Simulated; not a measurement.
## MoS2 (layers cut from the bulk crystal): the gap up the ladder of methods

Wanted: a ladder of band gaps for MoS2 (layers cut from the bulk crystal), cheapest first.

Program: an electronic-structure code. Level of theory: density functionals, hybrids and G0W0, plane waves, PAW. Results are calculated unless marked as measured.

Report form: the programs' logs are mostly left out.

## Step 1: Starting point

The cell holds 9 atoms: 6 S and 3 Mo. Its edges and angles: a = 3.116 Å, b = 3.116 Å, c = 52.600 Å, α = 90.0°, β = 90.0°, γ = 120.0°. It derives from MoS2. Regions: layer 1, 3 atoms (2 S and 1 Mo); layer 2, 3 atoms (2 S and 1 Mo); layer 3, 3 atoms (2 S and 1 Mo). Vacuum lies along c.

The structure was relaxed with PBEsol-D3(BJ). At the settings of the band run the largest force is still 0.10 eV/Å. The runs that relaxed it are not among those shown. The default PAW set here is soft_2. Its files were made with PBE. The Coulomb interaction is cut off across the vacuum.

## Step 2: PBEsol on the 9×9×1 mesh

The cheap functional maps the bands first; the places of the edges decide which points the dearer methods must see.

This step: DFT, PBEsol, plane waves, PAW.

The input, input.yaml:

```yaml
crystal:
  lattice:
    - [3.1158716118, 0.0, 0.0]
    - [-1.5579358059, 2.6984239707, 0.0]
    - [0.0, 0.0, 52.6]
  atoms:
    - { symbol: S, position: [0.75, 0.25, 0.3600360148] }
    - { symbol: Mo, position: [0.0833333333, 0.9166666667, 0.3897436905] }
    - { symbol: S, position: [0.75, 0.25, 0.4194346753] }
    - { symbol: S, position: [0.0833333333, 0.9166666667, 0.4703538471] }
    - { symbol: Mo, position: [0.4166666667, 0.5833333333, 0.4999636025] }
    - { symbol: S, position: [0.0833333333, 0.9166666667, 0.529649471] }
    - { symbol: S, position: [0.4166666667, 0.5833333333, 0.5805773126] }
    - { symbol: Mo, position: [0.75, 0.25, 0.6102250258] }
    - { symbol: S, position: [0.4166666667, 0.5833333333, 0.6399639852] }
  periodic: [true, true, false]
kpoints:
  mp_grid: { grid: [9, 9, 1] }
  band_path:
    path:
      - [0, 0, 0]
      - [0.5, 0, 0]
      - [0.3333333333333, 0.3333333333333, 0]
      - [0, 0, 0]
    npoints: 10
hamiltonian:
  xc: pbesol
scf:
  occupations: { method: fermi_dirac, width: 0.02 }
  n_extra_bands: 7
output:
  eigenvalues: true
  forces: true
  stress: true
  write_density: true
  write_potential: true
  elf: true
  volumetric_format: npy
```

Run with:

```bash
$ dft run input.yaml --threads 3 --pin off --max-ram 92160MiB --backend cuda --events-out ev --progress --plain --runs-dir out --devices 1 --max-vram 13GiB
```

Elapsed: 12 s, on 1 × NVIDIA H100 80GB HBM3 (shared by 6 runs) with 3 threads of AMD EPYC 7R13 (Zen 3), shared host; peak memory 1.1 GiB; 16 s of CPU time.

This step gave:

```yaml
filled_bands: 39
gap: 0.7479 eV
valence_top_at: Γ
conduction_bottom_at: k = (0.167, 0.167, 0.000)
least_direct_gap: 1.652 eV
cell_height: 52.60 Å
thickness_between_outer_atoms: 14.72 Å
ionisation_potential_top_face: 5.189 eV
electron_affinity_top_face: 4.441 eV
```

The gap is indirect, with the least direct gap 0.90 eV higher.

## Step 3: PBEsol+SOC on the 9×9×1 mesh

Spin-orbit coupling can split or shift the edges; a non-collinear run measures by how much.

This step: DFT, PBEsol with spin-orbit coupling, plane waves, PAW.

Changes to input.yaml since step 2:

```diff
@@ -20,7 +20,7 @@
     path:
-      - [0, 0, 0]
-      - [0.5, 0, 0]
-      - [0.3333333333333, 0.3333333333333, 0]
-      - [0, 0, 0]
-    npoints: 10
+      - [0.0, 0.0, 0.0]
+      - [0.5, 0.0, 0.0]
+      - [0.3333333333, 0.3333333333, 0.0]
+      - [0.1666666667, 0.1666666667, 0.0]
+    npoints: 1
 hamiltonian:
@@ -29,3 +29,6 @@
   occupations: { method: fermi_dirac, width: 0.02 }
-  n_extra_bands: 7
+  n_extra_bands: 14
+magnetization:
+  noncollinear: true
+  spin_orbit: true
 output:
```

The job ended after 19 s (1 × NVIDIA H100 80GB HBM3 (shared by 6 runs) with 3 threads; peak memory 1.5 GiB).

This step gave:

* gap: 0.7249 eV
* valence top at: Γ
* conduction bottom at: k = (0.167, 0.167, 0.000)
* least direct gap: 1.575 eV
* cell height: 52.60 Å
* thickness between outer atoms: 14.72 Å
* ionisation potential (top face): 5.185 eV
* electron affinity (top face): 4.460 eV

The gap stands −0.02 eV against PBEsol.

## Step 4: HSE06 on the 9×9×1 mesh

The screened hybrid is the usual rung above semilocal functionals: a quarter of exact exchange, cut off beyond a few ångström.

This step: DFT, HSE06, plane waves, PAW.

Changes to input.yaml since step 3:

```diff
@@ -26,13 +26,8 @@
 hamiltonian:
-  xc: pbesol
+  xc: hse06
 scf:
-  occupations: { method: fermi_dirac, width: 0.02 }
-  n_extra_bands: 14
-magnetization:
-  noncollinear: true
-  spin_orbit: true
+  occupations: { method: fixed }
+  n_extra_bands: 7
 output:
   eigenvalues: true
-  forces: true
-  stress: true
   write_density: true
```

It took 1.7 min on 1 × NVIDIA H100 80GB HBM3 (shared by 6 runs) with 3 threads; peak memory 2.8 GiB; 2.3 min of CPU time.

This step gave:

```yaml
gap: 1.337 eV
valence_top_at: Γ
conduction_bottom_at: k = (0.167, 0.167, 0.000)
least_direct_gap: 2.146 eV
ionisation_potential_top_face: 5.566 eV
electron_affinity_top_face: 4.229 eV
```

The gap stands +0.59 eV against PBEsol.

## Step 5: G0W0@PBEsol, 9×9×1 mesh, 588 empty bands, screening to 70 eV

G0W0 replaces the xc potential by the self-energy, built once from these orbitals. Only a window of levels is corrected, while the sums run over the empty bands that the input names.

This step: G0W0 on PBEsol, plane waves, PAW.

Changes to input.yaml since step 4:

```diff
@@ -18,19 +18,12 @@
   mp_grid: { grid: [9, 9, 1] }
-  band_path:
-    path:
-      - [0.0, 0.0, 0.0]
-      - [0.5, 0.0, 0.0]
-      - [0.3333333333, 0.3333333333, 0.0]
-      - [0.1666666667, 0.1666666667, 0.0]
-    npoints: 1
 hamiltonian:
-  xc: hse06
+  xc: pbesol
 scf:
   occupations: { method: fixed }
-  n_extra_bands: 7
-output:
-  eigenvalues: true
-  write_density: true
-  write_potential: true
-  elf: true
-  volumetric_format: npy
+  convergence: { dr2_threshold: 1.0e-10 }
+gw:
+  n_empty_bands: 588
+  ecut_chi: 70.0
+  qp_bands: [v3, c3]
+  qp_kpoints: band_edges
+  screening: { model: contour_deformation }
```

The job ended after 3.6 min (1 × NVIDIA H100 80GB HBM3 (shared by 6 runs) with 3 threads; peak memory 3.2 GiB).

Numbers from this step:

| Property | Result |
| --- | --- |
| bands summed | 627 |
| plane waves in the screening matrix | 587 |
| G0W0 gap on the mesh | 1.289 eV |
| k of the valence top | 0, 0, 0 |
| k of the conduction bottom | 0.1111, 0.2222, 0 |
| starting gap on the mesh | 0.8211 eV |
| least direct G0W0 gap on the computed points | 2.210 eV |

The gap on the mesh goes from 0.82 eV to 1.29 eV, a correction of +0.47 eV. Between the two edge states, bare exchange in place of the xc potential would open the gap by 4.79 eV, and correlation takes back 4.33 eV. The start differs from the 0.75 eV found before because this mesh misses an edge.

## Step 6: The ladder

Times are wall times on 1 × NVIDIA H100 80GB HBM3 (shared by 6 runs) with 3 threads of AMD EPYC 7R13 (Zen 3), shared host, good to a factor of about two. G0W0 rows are gaps on the mesh, lowered by the amount that the mesh misses the start's edges, a rough step that assumes the same correction there, and left as they are where G0W0 moved an edge. Each GW time includes its own self-consistent start, and the row with a band path holds that path's cost.

```
      level   mesh  empty bands, cutoff  gap (eV)  least direct gap (eV)     time
     PBEsol  9×9×1                    -      0.75                   1.65     12 s
 PBEsol+SOC  9×9×1                    -      0.72                   1.58     19 s
      HSE06  9×9×1                    -      1.34                   2.15  1.7 min
G0W0@PBEsol  9×9×1           588, 70 eV      1.22                      -  3.6 min
```

## Step 7: Results

```
PBEsol           : 0.75 eV
PBEsol+SOC       : 0.72 eV
HSE06            : 1.34 eV
G0W0@PBEsol      : 1.22 eV (627 bands)
how G0W0 is read : gap on the mesh, lowered by the amount that the mesh misses the start's edges, a rough step that assumes the same correction there
known limits     : not at the basis limit; coarse mesh for a sheet; no spin-orbit coupling
```

In words: The lowest rung within 0.25 eV of G0W0@PBEsol is HSE06 (1.34 eV). Of the functionals, HSE06 lies nearest G0W0@PBEsol (+0.12 eV), at 0.48 times its time. Spin-orbit coupling changes the PBEsol gap by −0.02 eV; only rows marked SOC hold it. Bands and cutoff are finite, so the gap is not at the basis limit. The miss can reach some tenths of an eV and take either sign; the mesh is an error of its own. The mesh in the plane is coarse for a sheet; gap and any exciton binding can still move on denser ones.

[Paths, hosts, dates, memory and timing lines, banners, echoed tables and standing remarks are left out of the program output.]

[Logs are printed without paths, hosts, clocks, repeated set-up lines and the standing remarks that a program may print on its own settings, such as how far it seeks lower states.]

[Runs of the session that timed out or met a known fault of the program may be left out.]

[Cells called generated may have been cut or substituted from an entry of the Crystallography Open Database or the Materials Project.]

[Hosts, paths, dates, database ids (printed as entryN), source tags and the programs' standing remarks are cut or masked in the printed files.]
